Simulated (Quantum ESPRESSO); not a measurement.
# LiH (Fm-3m): functionals and potentials for phonons, part 4 of 6

Wanted: the same phonon run on LiH (Fm-3m) at several levels.

Quantum ESPRESSO 7.5; DFT LDA, scalar-relativistic, plane waves, PseudoDojo norm-conserving pseudopotentials.

So far, mean static dielectric tensor (ions relaxed, fixed cell): step 6 (zone-centre analysis) 14.4; step 11 (PBE PseudoDojo norm-conserving, cell volume +7.7 %) 15.0.

The database entry behind the starting cell differs from later determinations by our own check (the deuteride, about 0.2 % short), so it need not match the best structure at ambient conditions.

**15. Hessian of the dispersion term, PBE+D3(BJ), GBRV ultrasoft**

Level of this step: DFT PBE+D3(BJ), scalar-relativistic, plane waves, GBRV ultrasoft pseudopotentials (Quantum ESPRESSO).

The dispersion term is no part of the electronic response, so its second derivatives are made apart and read by ph.x.

File d3hess.in:

```
 &input
    prefix='x',
    outdir='./tmp',
    step=0.001,
 /
```

On the command line:

```
$ d3hess.x -in d3hess.in > d3hess.out
```

What it wrote:

```text
[banner, memory and clock lines left out]
Program d3hess v.7.5

     ./tmp/x.save/

     IMPORTANT: XC functional enforced from input :
     Exchange-correlation= PBE
                           (   1   4   3   4   0   0   0)
     Any further DFT definition will be discarded
     Please, verify this is what you really want

     G-vector sticks info

     Differentiation step:           0.001000000000
     DFT-D3 version:    4
     DFT-D3 threebody: F
     Using a general (and memory consuming) algorithm for any q

 |G(force)| =   4.3363900922134052E-003  supercell gradient
 |G(force)| =   6.0278760914038221E-009  supercell gradient for atoms in the unit cell
 |G(force)| =   6.0278760914038221E-009  unit cell gradient

     Number of images for CN:   10  10  10

     Number of images for VdW:   23  23  23

     DFT-D3 dispersion forces in the unit cell:
     atom    1 type  1   force =     0.00000000   -0.00000000   -0.00000000
     atom    2 type  2   force =    -0.00000000    0.00000000    0.00000000

     Number of cells replicated along each semiaxis:   23  23  23

     Number of cells used for Hessian allocations:   23  23  23
     Number of cells in the supercell (Hessian):    103823
     Number of atoms in the supercell (Hessian):    207646
     Hessian allocation dimensions:   3737628

     Three body terms in DFT-D3 disabled for Hessian calculation
     Displacement step:    1   1  -1

 |G(force)| =   8.2229663241735751E-003  supercell gradient
 |G(force)| =   9.3527948169771606E-008  supercell gradient for atoms in the unit cell
 |G(force)| =   9.3527948169771606E-008  unit cell gradient
     Displacement step:    1   1   1

 |G(force)| =   8.2231024060283615E-003  supercell gradient
 |G(force)| =   9.7541295044796381E-008  supercell gradient for atoms in the unit cell
 |G(force)| =   9.7541295044796381E-008  unit cell gradient
 |H(unit cell)| =   1.8705072360321181E-007
     Displacement step:    1   2  -1

 |G(force)| =   8.2231024060281828E-003  supercell gradient
 |G(force)| =   9.7541295043807960E-008  supercell gradient for atoms in the unit cell
 |G(force)| =   9.7541295043807960E-008  unit cell gradient
     Displacement step:    1   2   1

 |G(force)| =   8.2229663241737312E-003  supercell gradient
 |G(force)| =   9.3527948170136135E-008  supercell gradient for atoms in the unit cell
 |G(force)| =   9.3527948170136135E-008  unit cell gradient
 |H(unit cell)| =   1.8705072360446952E-007
     Displacement step:    1   3  -1

 |G(force)| =   8.2231024060281412E-003  supercell gradient
 |G(force)| =   9.7541295046722256E-008  supercell gradient for atoms in the unit cell
 |G(force)| =   9.7541295046722256E-008  unit cell gradient
     Displacement step:    1   3   1

 |G(force)| =   8.2229663241735317E-003  supercell gradient
 |G(force)| =   9.3527948170548005E-008  supercell gradient for atoms in the unit cell
 |G(force)| =   9.3527948170548005E-008  unit cell gradient
 |H(unit cell)| =   1.8705072360509246E-007
     Displacement step:    2   1  -1

 |G(force)| =   4.3365119069728201E-003  supercell gradient
 |G(force)| =   3.7732992160446181E-008  supercell gradient for atoms in the unit cell
 |G(force)| =   3.7732992160446181E-008  unit cell gradient
     Displacement step:    2   1   1

 |G(force)| =   4.3364082638650591E-003  supercell gradient
 |G(force)| =   3.3719645283966223E-008  supercell gradient for atoms in the unit cell
 |G(force)| =   3.3719645283966223E-008  unit cell gradient
 |H(unit cell)| =   6.7434117829768081E-008
     Displacement step:    2   2  -1

 |G(force)| =   4.3364082638649229E-003  supercell gradient
 |G(force)| =   3.3719645281744171E-008  supercell gradient for atoms in the unit cell
 |G(force)| =   3.3719645281744171E-008  unit cell gradient
     Displacement step:    2   2   1

 |G(force)| =   4.3365119069728921E-003  supercell gradient
 |G(force)| =   3.7732992161024611E-008  supercell gradient for atoms in the unit cell
 |G(force)| =   3.7732992161024611E-008  unit cell gradient
 |H(unit cell)| =   6.7434117827745909E-008
     Displacement step:    2   3  -1

 |G(force)| =   4.3364082638648570E-003  supercell gradient
 |G(force)| =   3.3719645285037601E-008  supercell gradient for atoms in the unit cell
 |G(force)| =   3.3719645285037601E-008  unit cell gradient
     Displacement step:    2   3   1

 |G(force)| =   4.3365119069728392E-003  supercell gradient
 |G(force)| =   3.7732992160633289E-008  supercell gradient for atoms in the unit cell
 |G(force)| =   3.7732992160633289E-008  unit cell gradient
 |H(unit cell)| =   6.7434117832989096E-008

     Writing Hessian on file: ./tmp/x.hess

Note: The following floating-point exceptions are signalling: IEEE_UNDERFLOW_FLAG
```

It took 2 s on 1 thread of Arm Neoverse V2, shared host.

**16. Linear response at Γ, PBE+D3(BJ), GBRV ultrasoft**

It starts from a fresh copy of the ground state of step 14.

File ph.in:

```
phonons
 &inputph
    prefix='x',
    outdir='./tmp',
    fildyn='g.dyn',
    tr2_ph=1.0d-18,
    epsil=.true.,
 /
0.000000000000 0.000000000000 0.000000000000
```

On the command line:

```
$ OMP_NUM_THREADS=1 mpirun -n 4 ph.x -nk 4 -in ph.in > ph.out
```

What it wrote:

```text
[banners, grids, parts of the stress and lines that vanish by symmetry left out]
[banner, memory and clock lines left out]
Program PHONON v.7.5

[...]
Exchange-correlation= PBE
                           (   1   4   3   4   0   0   0)
[...]
kinetic-energy cut-off    =      45.0000  Ry
     charge density cut-off    =     270.0000  Ry
     convergence threshold     =      1.0E-18
[...]
Exchange-correlation= PBE
                           (   1   4   3   4   0   0   0)
[...]
q = (   0.0000000   0.0000000   0.0000000 )
     49 Sym.Ops. (with q -> -q+G )
     G cutoff =  183.6580  (   7391 G-vectors)     FFT grid: ( 27, 27, 27)
     G cutoff =  122.4386  (   4015 G-vectors)  smooth grid: ( 24, 24, 24)
     number of k points=    72
[...]
Mode symmetry, O_h (m-3m)  point group:
[...]
Dielectric constant
[...]
End of electric fields calculation
          Dielectric constant in cartesian axis
[...]
Ey  (        0.00000        1.00566        0.00000 )
      Ez  (        0.00000        0.00000        1.00566 )
           atom    2  H     Mean Z*:       -1.01017
      Ex  (       -1.01017       -0.00000       -0.00000 )
      Ey  (       -0.00000       -1.01017        0.00000 )
      Ez  (       -0.00000        0.00000       -1.01017 )
          Effective charges Sum: Mean:       -0.00451
[...]
Effective charges (d Force / dE) in cartesian axis with asr applied:
           atom    1  Li    Mean Z*:        1.00791
[...]
atom    2  H     Mean Z*:       -1.00791
[...]
q = (    0.000000000   0.000000000   0.000000000 )
[...]
freq (    1) =       0.303290 [THz] =      10.116663 [cm-1]
     freq (    2) =       0.303290 [THz] =      10.116663 [cm-1]
     freq (    3) =       0.303290 [THz] =      10.116663 [cm-1]
     freq (    4) =      20.466009 [THz] =     682.672564 [cm-1]
     freq (    5) =      20.466009 [THz] =     682.672564 [cm-1]
     freq (    6) =      20.466009 [THz] =     682.672564 [cm-1]
[...]
Mode symmetry, O_h (m-3m)  point group:
     freq (   1-   3) =         10.1  [cm-1]   --> T_1u G_15  G_4- I
     freq (   4-   6) =        682.7  [cm-1]   --> T_1u G_15  G_4- I
```

It took 8.7 s on 4 MPI ranks; 34 s of CPU time.

This step gave:

- miss of the charge sum rule: 0.004510 e
- largest acoustic frequency at the zone centre before the sum rule: 10.12 cm⁻¹
- highest optical zone-centre mode (no LO-TO term): 682.7 cm⁻¹
- lowest optical zone-centre mode: 682.7 cm⁻¹
- mean high-frequency dielectric constant: 4.579
- largest Born charge in size (third of the trace): 1.010 e

Born charge (rows field, columns displacement), before the sum rule (e), principal values of the symmetric part by kind of site:

| atom | atoms with these values | low | middle | high | mean |
| --- | --- | --- | --- | --- | --- |
| Li1 | 1 | 1.01 | 1.01 | 1.01 | 1.01 |
| H2 | 1 | -1.01 | -1.01 | -1.01 | -1.01 |

In full for Li1:

```
1.01 0.00 0.00
0.00 1.01 0.00
0.00 0.00 1.01
```

The acoustic modes at Γ come out as far as 10.1 cm⁻¹ from zero, where they should vanish, a sizeable error of basis and grid; the Born charges miss their sum rule by 0.0045 e, which is good.

**17. Modes with the sum rule, PBE+D3(BJ), GBRV ultrasoft**

File dynmat.in:

```
 &input
    fildyn='g.dyn',
    asr='simple',
    fileig='dynmat.eig',
    lperm=.true.,
 /
```

On the command line:

```
$ dynmat.x -in dynmat.in > dynmat.out
```

What it wrote:

```text
[banners, grids, parts of the stress and lines that vanish by symmetry left out]
[banner, memory and clock lines left out]
Program DYNMAT v.7.5

     Reading Dynamical Matrix from file g.dyn
     ...Force constants read
     ...epsilon and Z* read
     A direction for q was not specified:TO-LO splitting will be absent

     Polarizability (A^3 units)
     multiply by 0.455983 for Clausius-Mossotti correction
         4.153099    0.000000   -0.000000
         0.000000    4.153099    0.000000
[...]
IR activities are in (D/A)^2/amu units

# mode   [cm-1]    [THz]      IR
    1     -0.00   -0.0000    0.0000
    2      0.00    0.0000    0.0000
    3      0.00    0.0000    0.0000
    4    682.50   20.4610   26.6289
    5    682.50   20.4610   26.6289
    6    682.50   20.4610   26.6289

Electronic dielectric permittivity tensor (relative, adimensional)
[...]
... with zone-center polar mode contributions
[...]
-0.000000   12.940956   -0.000000
         0.000000   -0.000000   12.940956
```

The job ended after 0.45 s (1 thread).

Read from the output:

```
highest optical zone-centre mode (no LO-TO term) : 682.5 cm⁻¹
lowest optical zone-centre mode                  : 682.5 cm⁻¹
mean static dielectric constant                  : 12.94
```

Unit eigenvectors of the mass-weighted matrix after the sum rule; no LO-TO term. Modes at Γ, with each element's share of the kinetic energy:

| mode | frequency (cm⁻¹) | symmetry | Li % | H % |
| --- | --- | --- | --- | --- |
| 1 | 0.0 | acoustic | 87 | 13 |
| 2 | 0.0 | acoustic | 87 | 13 |
| 3 | 0.0 | acoustic | 87 | 13 |
| 4 | 682.5 | T1u | 13 | 87 |
| 5 | 682.5 | T1u | 13 | 87 |
| 6 | 682.5 | T1u | 13 | 87 |

With PBE+D3(BJ) and GBRV ultrasoft the highest optical mode lies at 682 cm⁻¹, +5.4 % from the first level, in a cell 2.4 % smaller.

**18. A frozen mode, PBE+D3(BJ), GBRV ultrasoft**

The atoms are moved along one mode, by 0.015 Å at most in any Cartesian component, and the restoring forces give its frequency without the response code: a check of the response kernel of this functional.

File frozen.in:

```
 &control
    calculation='scf',
    prefix='x',
    outdir='./tmp',
    pseudo_dir='./pseudo',
    tprnfor=.true.,
 /
 &system
    ibrav=0,
    nat=2,
    ntyp=2,
    ecutwfc=45.0,
    ecutrho=270.0,
    occupations='fixed',
    nbnd=4,
    vdw_corr='grimme-d3',
    dftd3_version=4,
    dftd3_threebody=.false.,
 /
 &electrons
    conv_thr=1.0d-11,
    mixing_beta=0.7,
    electron_maxstep=100,
 /
ATOMIC_SPECIES
 Li      6.9400  Li.upf
 H       1.0080  H.upf
CELL_PARAMETERS angstrom
    -1.939049992    0.000000000    1.939049992
     0.000000000    1.939049992    1.939049992
    -1.939049992    1.939049992    0.000000000
ATOMIC_POSITIONS crystal
 Li    -0.000561774  -0.000561774   0.000561774
 H      0.503867873   0.503867873   0.496132127
K_POINTS automatic
 12 12 12 0 0 0
```

On the command line:

```
$ OMP_NUM_THREADS=1 mpirun -n 4 pw.x -nk 4 -in frozen.in > frozen.out
```

What it wrote:

```text
[banners, grids, parts of the stress and lines that vanish by symmetry left out]
[banner, memory and clock lines left out]
Program PWSCF v.7.5

[...]
kinetic-energy cutoff     =      45.0000  Ry
     charge density cutoff     =     270.0000  Ry
     scf convergence threshold =      1.0E-11
[...]
Exchange-correlation=  SLA  PW   PBX  PBC
                           (   1   4   3   4   0   0   0)
[...]
8 Sym. Ops. (no inversion) found
[...]
number of k points=   163
[...]
c_bands:  1 eigenvalues not converged
[...]
End of self-consistent calculation
[...]
highest occupied, lowest unoccupied level (ev):     1.1768    4.0797
!    total energy              =     -15.72543470 Ry
[...]
convergence has been achieved in   8 iterations
[...]
atom    1 type  1   force =     0.00000000    0.00000000    0.00100987
     atom    2 type  2   force =    -0.00000000   -0.00000000   -0.00100987
     Total force =     0.001428     Total SCF correction =     0.000000

     XML data file, charge density, pseudopotentials, collected wavefunctions
```

It took 1.8 s on 4 MPI ranks.

Read from the output:

```
frequency from the forces      : 683.4 cm⁻¹
frequency from linear response : 682.5 cm⁻¹
```

The forces give 683.4 cm⁻¹ against 682.5 cm⁻¹ from linear response after the sum rule.

**19. Relaxation, Wu-Cohen GGA, GBRV ultrasoft**

The potential files stay those of the level before; they were made for another functional, which input_dft overrides.

This step: DFT Wu-Cohen GGA, scalar-relativistic, plane waves, GBRV ultrasoft pseudopotentials (Quantum ESPRESSO 7.5).

File relax.in:

```
 &control
    calculation='vc-relax',
    prefix='x',
    outdir='./tmp',
    pseudo_dir='./pseudo',
    tprnfor=.true.,
    tstress=.true.,
    forc_conv_thr=2.0d-05,
    etot_conv_thr=1.0d-07,
    nstep=40,
 /
 &system
    ibrav=0,
    nat=2,
    ntyp=2,
    ecutwfc=54,
    ecutrho=324.0,
    input_dft='wc',
    occupations='fixed',
    nbnd=4,
 /
 &electrons
    conv_thr=1.0d-11,
    mixing_beta=0.7,
    electron_maxstep=100,
 /
 &ions
 /
 &cell
    press_conv_thr=0.2,
 /
ATOMIC_SPECIES
 Li      6.9400  Li.upf
 H       1.0080  H.upf
CELL_PARAMETERS angstrom
    -1.954659371    0.000000000    1.954659371
     0.000000000    1.954659371    1.954659371
    -1.954659371    1.954659371    0.000000000
ATOMIC_POSITIONS crystal
 Li     0.000000000   0.000000000   0.000000000
 H      0.500000000   0.500000000   0.500000000
K_POINTS automatic
 12 12 12 0 0 0
```

On the command line:

```
$ OMP_NUM_THREADS=1 mpirun -n 4 pw.x -nk 4 -in relax.in > relax.out
```

What it wrote:

```text
[banners, grids, parts of the stress and lines that vanish by symmetry left out]
[banner, memory and clock lines left out]
Program PWSCF v.7.5

[...]
Exchange-correlation= WC
                           (   1   4  11   4   0   0   0)
[...]
kinetic-energy cutoff     =      54.0000  Ry
     charge density cutoff     =     324.0000  Ry
     scf convergence threshold =      1.0E-11
[...]
energy convergence thresh.=      1.0E-07
     force convergence thresh. =      2.0E-05
     press convergence thresh. =      2.0E-01
     Exchange-correlation= WC
                           (   1   4  11   4   0   0   0)
[...]
48 Sym. Ops., with inversion, found
[...]
number of k points=    72
[...]
End of self-consistent calculation
[...]
highest occupied, lowest unoccupied level (ev):     1.0597    3.8362
!    total energy              =     -15.63271742 Ry
[...]
kinetic-energy cutoff     =      54.0000  Ry
     charge density cutoff     =     324.0000  Ry
     scf convergence threshold =      1.0E-13
[...]
press convergence thresh. =      2.0E-01
     Exchange-correlation= WC
                           (   1   4  11   4   0   0   0)
[...]
48 Sym. Ops., with inversion, found
[...]
number of k points=    72
[...]
c_bands:  1 eigenvalues not converged
[...]
End of self-consistent calculation
[...]
highest occupied, lowest unoccupied level (ev):     0.7208    3.5505
!    total energy              =     -15.63324388 Ry
[...]
convergence has been achieved in  11 iterations
[...]
atom    1 type  1   force =     0.00000000    0.00000000   -0.00000000
     atom    2 type  2   force =     0.00000000    0.00000000    0.00000000
     Total force =     0.000000     Total SCF correction =     0.000000
[...]
total   stress  (Ry/bohr**3)                   (kbar)     P=        0.04
[...]
XML data file, charge density, pseudopotentials, collected wavefunctions
```

Wall time 4.6 s (4 MPI ranks); 18 s of CPU time.

Step by step:

| step | energy less that of the first step (eV) | largest force (eV/Å) | pressure (GPa) | volume (Å³) |
| --- | --- | --- | --- | --- |
| 1 | 0.0000 | 0.0000 | 2.51 | 14.94 |
| 2 | -0.0027 | 0.0000 | 1.95 | 15.13 |
| 3 | -0.0049 | 0.0000 | 1.36 | 15.34 |
| 4 | -0.0068 | 0.0000 | 0.54 | 15.66 |
| 5 | -0.0071 | 0.0000 | 0.02 | 15.88 |
| 6 | -0.0071 | 0.0000 | 0.00 | 15.89 |
| 7 | -0.0072 | 0.0000 | 0.00 | 15.89 |

| conventional cell, symmetrised | before | after | change |
| --- | --- | --- | --- |
| a (Å) | 3.909 | 3.991 | +2.1 % |
| b (Å) | 3.909 | 3.991 | +2.1 % |
| c (Å) | 3.909 | 3.991 | +2.1 % |
| volume (Å³/atom) | 7.47 | 7.94 | +6.4 % |

The relaxed structure:

```xyz
2
Lattice="-1.9954 0.0000 1.9954 0.0000 1.9954 1.9954 -1.9954 1.9954 0.0000" Properties=species:S:1:pos:R:3 pbc="T T T"
Li    0.0000    0.0000    0.0000
H    -1.9954    1.9954    1.9954
```

This step gave:

- volume per atom: 7.945 Å³
- pressure: 0.004 GPa
- gap on the k-mesh: 2.830 eV

The volume changes by +6.4 % from the cell with which this run began.

**20. Ground state, Wu-Cohen GGA, GBRV ultrasoft**

File scf.in:

```
 &control
    calculation='scf',
    prefix='x',
    outdir='./tmp',
    pseudo_dir='./pseudo',
    tprnfor=.true.,
    tstress=.true.,
 /
 &system
    ibrav=0,
    nat=2,
    ntyp=2,
    ecutwfc=45.0,
    ecutrho=270.0,
    input_dft='wc',
    occupations='fixed',
    nbnd=4,
 /
 &electrons
    conv_thr=1.0d-12,
    mixing_beta=0.7,
    electron_maxstep=100,
 /
ATOMIC_SPECIES
 Li      6.9400  Li.upf
 H       1.0080  H.upf
CELL_PARAMETERS angstrom
    -1.995372002    0.000000000    1.995372002
     0.000000000    1.995372002    1.995372002
    -1.995372002    1.995372002    0.000000000
ATOMIC_POSITIONS crystal
 Li     0.000000000   0.000000000   0.000000000
 H      0.500000000   0.500000000   0.500000000
K_POINTS automatic
 12 12 12 0 0 0
```

On the command line:

```
$ OMP_NUM_THREADS=1 mpirun -n 4 pw.x -nk 4 -in scf.in > scf.out
```

What it wrote:

```text
[banners, grids, parts of the stress and lines that vanish by symmetry left out]
[banner, memory and clock lines left out]
Program PWSCF v.7.5

[...]
Exchange-correlation= WC
                           (   1   4  11   4   0   0   0)
[...]
kinetic-energy cutoff     =      45.0000  Ry
     charge density cutoff     =     270.0000  Ry
     scf convergence threshold =      1.0E-12
[...]
Exchange-correlation= WC
                           (   1   4  11   4   0   0   0)
[...]
48 Sym. Ops., with inversion, found
[...]
number of k points=    72
[...]
End of self-consistent calculation
[...]
highest occupied, lowest unoccupied level (ev):     0.7210    3.5508
!    total energy              =     -15.63321796 Ry
[...]
convergence has been achieved in   9 iterations
[...]
atom    1 type  1   force =    -0.00000000   -0.00000000   -0.00000000
     atom    2 type  2   force =    -0.00000000   -0.00000000   -0.00000000
     Total force =     0.000000     Total SCF correction =     0.000000
[...]
total   stress  (Ry/bohr**3)                   (kbar)     P=       -0.07
[...]
XML data file, charge density, pseudopotentials, collected wavefunctions
```

Wall time 1.3 s (4 MPI ranks).

Read from the output:

```
pressure : -0.007000 GPa
```

[end of part 4 of 6]

[Host names and launcher messages were left out of these logs when they were recorded.]

[Logs are printed without paths, hosts, clocks, repeated set-up lines and the standing remarks that a program may print on its own settings, such as how far it seeks lower states.]

[Hosts, paths, dates, database ids (printed as entryN), source tags and the programs' standing remarks are cut or masked in the printed files.]
